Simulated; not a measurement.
**ZrSeS (model structure): what the settings do to the optical spectrum**

Aim: to see which settings the spectrum of ZrSeS (model structure) depends on, and what each costs. The cell was made here by substitution or stacking, whether or not such a phase is known.

Program: an electronic-structure code. Level of theory: DFT, PBE, plane-wave PAW, default files, scalar-relativistic, independent-particle optical response without local fields. Results are calculated unless marked as measured.

**1. Starting point**

The cell holds 3 atoms: 1 Zr, 1 Se and 1 S. Its edges and angles: a = 3.611 Å, b = 3.611 Å, c = 29.845 Å, α = 90.0°, β = 90.0°, γ = 120.0°. All Ti replaced by Zr in a single layer of TiSeS. Vacuum lies along c. The height across the vacuum is the one that the program set for its solve, not the one typed.

Structure file:

```cif
data_structure
_symmetry_space_group_name_H-M 'P 1'
_symmetry_Int_Tables_number 1
_cell_length_a 3.6106
_cell_length_b 3.6106
_cell_length_c 29.8454
_cell_angle_alpha 90.000
_cell_angle_beta 90.000
_cell_angle_gamma 120.000
_cell_volume 336.95
loop_
_atom_site_label
_atom_site_type_symbol
_atom_site_fract_x
_atom_site_fract_y
_atom_site_fract_z
_atom_site_occupancy
Zr1 Zr 0.00000 0.00000 0.31246 1
Se2 Se 0.66667 0.33333 0.36761 1
S3 S 0.33333 0.66667 0.26633 1
```

**2. Relaxation**

The structure was built or cut out here, so it is relaxed before any spectrum is computed.

This step: DFT, PBE, plane-wave PAW, default files, scalar-relativistic, relaxation.

input.yaml reads:

```yaml
crystal:
  lattice:
    - [3.61058387, 0.0, 0.0]
    - [-1.80529194, 3.12685736, 0.0]
    - [0.0, 0.0, 18.92030911]
  atoms:
    - { symbol: Zr, position: [0.0, 0.0, 0.49288607] }
    - { symbol: Se, position: [0.66666667, 0.33333333, 0.57988003] }
    - { symbol: S, position: [0.33333333, 0.66666667, 0.42011997] }
  periodic: [true, true, false]
kpoints:
  mp_grid: { grid: [9, 9, 1] }
scf:
  occupations: { method: fermi_dirac, width: 0.05 }
hamiltonian:
  xc: pbe
  pseudopotentials: { kind: paw }
output:
  forces: true
  stress: true
relax:
  f_tol: 0.02
  max_steps: 50
  cell: {}
```

Command:

```sh
$ dft run input.yaml --threads 4 --pin off --max-ram 8192MiB --backend cpu --events-out ev --progress --plain --runs-dir out
```

Numbers of over 12 decimals in the logs are rounded to 6 here.

Log:

```text
[...]
F+E_penalty+E_count = -10559.35881468 eV   max|allowed force component| = 4.915e-3 eV/Å   (the final SCF, on the basis selected at the relaxed cell)
  cell:  # Å, volume = 361.8170 Å³
    - [3.741453, 2.9913847288998984e-9, 0]
    - [-1.870727, 3.240194, 0]
    - [0, 0, 29.845419]
  atoms:
    - { symbol: Zr, position: [-2.1015503545676866e-19, -1.0507751772838568e-19, 0.312660] }
    - { symbol: Se, position: [0.666667, 0.333333, 0.367571] }
    - { symbol: S, position: [0.333333, 0.666667, 0.266174] }
[key lines of the parts left out:]
SCF converged after 9 iterations
Free energy (F): -10559.358815 eV
Fermi energy:    -5.518600 eV
P = ½ c Tr σ = 0.0098 N/m
```

Wall time 15 s (4 threads of Intel Xeon Platinum 8259CL at 2.50GHz (Skylake/Cascade Lake), shared host); peak memory 0.69 GiB.

With the open boundary the program solves in a cell lengthened to 29.8 Å along the normal; volumes below are of that cell.

Step by step:

| step | energy less that of the first step (eV) | largest force component (eV/Å) | volume (Å³) |
| --- | --- | --- | --- |
| 1 | 0.0000 | 0.8399 | 336.95 |
| 2 | -0.0784 | 0.8705 | 359.49 |
| 3 | -0.1256 | 0.0802 | 366.43 |
| 4 | -0.1286 | 0.0273 | 362.33 |
| 5 | -0.1286 | 0.0048 | 361.82 |
| 6* | -0.1293 | 0.0049 | 361.82 |

Relaxation steps marked * repeat the geometry before them on a plane-wave basis chosen anew for their cell, so energy and pressure can jump there.

The run keeps the 6 symmetry operations that it works with, so distortions that break them were not tested.

| cell as run | before | after | change |
| --- | --- | --- | --- |
| a (Å) | 3.611 | 3.741 | +3.6 % |
| b (Å) | 3.611 | 3.741 | +3.6 % |

The relaxed structure:

```cif
data_structure
_symmetry_space_group_name_H-M 'P 1'
_symmetry_Int_Tables_number 1
_cell_length_a 3.7415
_cell_length_b 3.7415
_cell_length_c 29.8454
_cell_angle_alpha 90.000
_cell_angle_beta 90.000
_cell_angle_gamma 120.000
_cell_volume 361.82
loop_
_atom_site_label
_atom_site_type_symbol
_atom_site_fract_x
_atom_site_fract_y
_atom_site_fract_z
_atom_site_occupancy
Zr1 Zr 0.00000 0.00000 0.31266 1
Se2 Se 0.66667 0.33333 0.36757 1
S3 S 0.33333 0.66667 0.26617 1
```

The relaxation ends with a largest force component of 0.0049 eV/Å.

**3. Spectrum**

The spectrum is a sum over vertical transitions between filled and empty bands at the fixed density, so many empty bands are needed.

This step: DFT, PBE, plane-wave PAW, default files, scalar-relativistic, independent-particle optical response without local fields.

input.yaml reads:

```yaml
crystal:
  lattice:
    - [3.7414533623, 3.0e-09, 0.0]
    - [-1.8707266837, 3.2401936573, 0.0]
    - [0.0, 0.0, 29.8454194373]
  atoms:
    - { symbol: Zr, position: [0.0, 0.0, 0.3126602283] }
    - { symbol: Se, position: [0.6666666667, 0.3333333333, 0.367571236] }
    - { symbol: S, position: [0.3333333333, 0.6666666667, 0.2661739287] }
  periodic: [true, true, false]
kpoints:
  mp_grid: { grid: [8, 8, 1] }
scf:
  occupations: { method: fixed }
hamiltonian:
  xc: pbe
  pseudopotentials: { kind: paw }
output:
  optics:
    e_range: [0, 15]
    de: 0.05
    sigma: 0.1
    nscf_kmesh: { grid: [15, 15, 1] }
    bands: { spectra_wanted_up_to: 15 }
```

Log:

```text
[...]
Crystal: 3 atoms, lattice volume = 361.817 Å³
Basis set: ecut = 420 eV, 7131 PW (Γ)
Bands: 21, of which v1, the nominal top of the filled ones, is band 17 counted from 1 (16 counted from 0)
[...]
k-points: 10 of 64 (time reversal used)
[...]
SCF 1 converged in 13 iterations: F = -10559.357337 eV  dr2 = 4.01e-13
[...]
SCF converged after 13 iterations
Free energy (F): -10559.357337 eV
[...]
Fermi energy:    -5.866448 eV
[...]
(head of the table of spectra)
# eps_inf(xx yy zz) = 3.724133 3.724133 2.297885
# eps_inf_bands = all
# eps_inf_summed_bands(xx yy zz) = 3.717582 3.717582 2.291483
# eps_inf_completed(xx yy zz) = 3.724133 3.724133 2.297885
# k_sum = mesh_cells
# eps2_relative_error = 0.0005
# eps_inf_relative_error = 0.0040
# f_sum_n_eff(xx yy zz) = 20.925865 20.925865 20.947014 of n_electrons = 34.000000
# f_sum_n_eff_momentum_only(xx yy zz) = 21.748553 21.748553 21.791016
# n_bands = 78
# n_bands_set_by = photon_energy
# valid_up_to_ev = 21.222286
# evaluated_top_ev = 72.800000
# all_electron_strengths = true
# band_completion = completed
# lanczos_steps = 5
# wanted_up_to_ev = 15.000000
# change_inside_cells = 0.0001 (estimated)
```

The job ended after 49 s (4 threads; peak memory 1.6 GiB; 3.1 min of CPU time).

This step gave:

* static polarisability along x: 6.470 Å
* onset (0.5 % absorbance, or the direct gap if higher): 1.259 eV
* strongest absorbance peak: 1.940 eV
* peak absorbance: 18.85 %
* least direct gap on the mesh: 1.259 eV
* bands summed: 78
* spectra valid up to: 21.22 eV
* program's estimate of the k-sum error in Im epsilon: 0.05 %
* electrons in the f-sum: 20.93

The absorbance of the free sheet, E ∥ x or y has structure finer than the step of the table below, so its rows give means over 0.5 eV, whole bins alone (the curve runs from 0 to 15 eV). Peaks (eV: height): 1.95: 18.8, 4.00: 8.95, 5.40: 17.8, 7.30: 9.12, 8.65: 12.6, 12.25: 10.9.

The absorbance of the free sheet, E ∥ x or y by photon energy; means over each step:

| photon energy (eV) | absorbance of the free sheet, E ∥ x or y (%) |
| --- | --- |
| 0.5 | 0 |
| 1.0 | 0.169 |
| 1.5 | 4.49 |
| 2.0 | 14.4 |
| 2.5 | 5.42 |
| 3.0 | 2.81 |
| 3.5 | 4.23 |
| 4.0 | 8.20 |
| 4.5 | 10.2 |
| 5.0 | 14.8 |
| 5.5 | 16.2 |
| 6.0 | 13.7 |
| 6.5 | 8.18 |
| 7.0 | 6.65 |
| 7.5 | 8.13 |
| 8.0 | 7.39 |
| 8.5 | 9.17 |
| 9.0 | 9.38 |
| 9.5 | 8.61 |
| 10.0 | 9.01 |
| 10.5 | 7.61 |
| 11.0 | 7.43 |
| 11.5 | 8.48 |
| 12.0 | 8.34 |
| 12.5 | 8.70 |
| 13.0 | 8.22 |
| 13.5 | 5.72 |
| 14.0 | 5.09 |
| 14.5 | 5.74 |

**4. Functional PBEsol**

Another local or semilocal functional on the same cell shows how much of the result is the choice of functional.

This step: DFT, PBEsol, plane-wave PAW, default files, scalar-relativistic, independent-particle optical response without local fields.

input.yaml: that of step 3 with these lines changed.

```diff
@@ -15,3 +15,3 @@
 hamiltonian:
-  xc: pbe
+  xc: pbesol
   pseudopotentials: { kind: paw }
```

Log:

```text
[...]
Crystal: 3 atoms, lattice volume = 361.817 Å³
Basis set: ecut = 420 eV, 7131 PW (Γ)
Bands: 21, of which v1, the nominal top of the filled ones, is band 17 counted from 1 (16 counted from 0)
[...]
k-points: 10 of 64 (time reversal used)
[...]
SCF 1 converged in 13 iterations: F = -10442.046097 eV  dr2 = 1.51e-12
[...]
SCF converged after 13 iterations
Free energy (F): -10442.046097 eV
[...]
Fermi energy:    -5.884568 eV
[...]
(head of the table of spectra)
# eps_inf(xx yy zz) = 3.854623 3.854623 2.312233
# eps_inf_bands = all
# eps_inf_summed_bands(xx yy zz) = 3.848094 3.848094 2.305860
# eps_inf_completed(xx yy zz) = 3.854623 3.854623 2.312233
# k_sum = mesh_cells
# eps2_relative_error = 0.0005
# eps_inf_relative_error = 0.0040
# f_sum_n_eff(xx yy zz) = 20.934993 20.934993 20.958868 of n_electrons = 34.000000
# f_sum_n_eff_momentum_only(xx yy zz) = 21.778063 21.778063 21.822800
# n_bands = 78
# n_bands_set_by = photon_energy
# valid_up_to_ev = 21.231895
# evaluated_top_ev = 72.750000
# all_electron_strengths = true
# band_completion = completed
# lanczos_steps = 5
# wanted_up_to_ev = 15.000000
# change_inside_cells = 0.0001 (estimated)
```

Elapsed: 45 s, on 4 threads; peak memory 1.5 GiB; 2.9 min of CPU time.

Numbers from this step:

| Quantity | Value |
| --- | --- |
| static polarisability along x | 6.780 Å |
| onset (0.5 % absorbance, or the direct gap if higher) | 1.213 eV |
| strongest absorbance peak | 1.898 eV |
| peak absorbance | 19.10 % |
| least direct gap on the mesh | 1.213 eV |
| spectra valid up to | 21.23 eV |

The absorbance of the free sheet has structure finer than the step of the table below, so its rows give means over 0.5 eV, whole bins alone (the curve runs from 0 to 15 eV). Peaks (eV: height): base run 1.95: 18.8, 4.00: 8.95, 5.40: 17.8, 7.30: 9.12, 8.65: 12.6, 12.25: 10.9; functional PBEsol 1.90: 19.1, 3.95: 9.20, 5.35: 17.8, 7.35: 9.75, 8.65: 13.5, 12.20: 10.2.

The runs together. Table of absorbance of the free sheet by photon energy; means over each step:

| photon energy (eV) | base run (%) | functional PBEsol (%) |
| --- | --- | --- |
| 0.5 | 0 | 0 |
| 1.0 | 0.169 | 0.355 |
| 1.5 | 4.49 | 5.45 |
| 2.0 | 14.4 | 14.3 |
| 2.5 | 5.42 | 5.08 |
| 3.0 | 2.81 | 2.79 |
| 3.5 | 4.23 | 4.53 |
| 4.0 | 8.20 | 8.29 |
| 4.5 | 10.2 | 10.4 |
| 5.0 | 14.8 | 14.7 |
| 5.5 | 16.2 | 16.2 |
| 6.0 | 13.7 | 13.7 |
| 6.5 | 8.18 | 8.36 |
| 7.0 | 6.65 | 6.81 |
| 7.5 | 8.13 | 8.50 |
| 8.0 | 7.39 | 7.58 |
| 8.5 | 9.17 | 9.71 |
| 9.0 | 9.38 | 9.22 |
| 9.5 | 8.61 | 8.72 |
| 10.0 | 9.01 | 8.72 |
| 10.5 | 7.61 | 7.26 |
| 11.0 | 7.43 | 7.42 |
| 11.5 | 8.48 | 8.55 |
| 12.0 | 8.34 | 8.29 |
| 12.5 | 8.70 | 8.21 |
| 13.0 | 8.22 | 8.03 |
| 13.5 | 5.72 | 5.51 |
| 14.0 | 5.09 | 5.07 |
| 14.5 | 5.74 | 5.66 |

The static polarisability goes from 6.47 to 6.78 Å, the least direct gap goes from 1.26 to 1.21 eV, the onset goes from 1.26 to 1.21 eV and the strongest peak goes from 1.94 to 1.90 eV, at about the same cost.

**5. Summary of results**

- static polarisability along x: 6.47 Å
- onset (0.5 % absorbance, or the direct gap if higher): 1.26 eV
- strongest absorbance peak: 1.94 eV
- peak absorbance: 18.9 %

What this shows: The static polarisability moves in “functional PBEsol” (+5 %). Lines 0.1 eV wide carry a tail of absorption under the direct gap, past the threshold already at 1.18 eV. Excitons and phonon-assisted transitions are missing, and so are local fields; PBE gaps are as a rule too small, which pulls the onset down and the polarisability up. In the base run ε includes the program's bounded estimate of what the bands above those summed add. In the base run the cell is 29.8 Å high, and the in-plane polarisability is (ε − 1) times that height over 4π; a run in another cell uses its own height.

[Logs are printed without paths, hosts, clocks, repeated set-up lines and the standing remarks that a program may print on its own settings, such as how far it seeks lower states.]

[Hosts, paths, dates, database ids (printed as entryN), source tags and the programs' standing remarks are cut or masked in the printed files.]
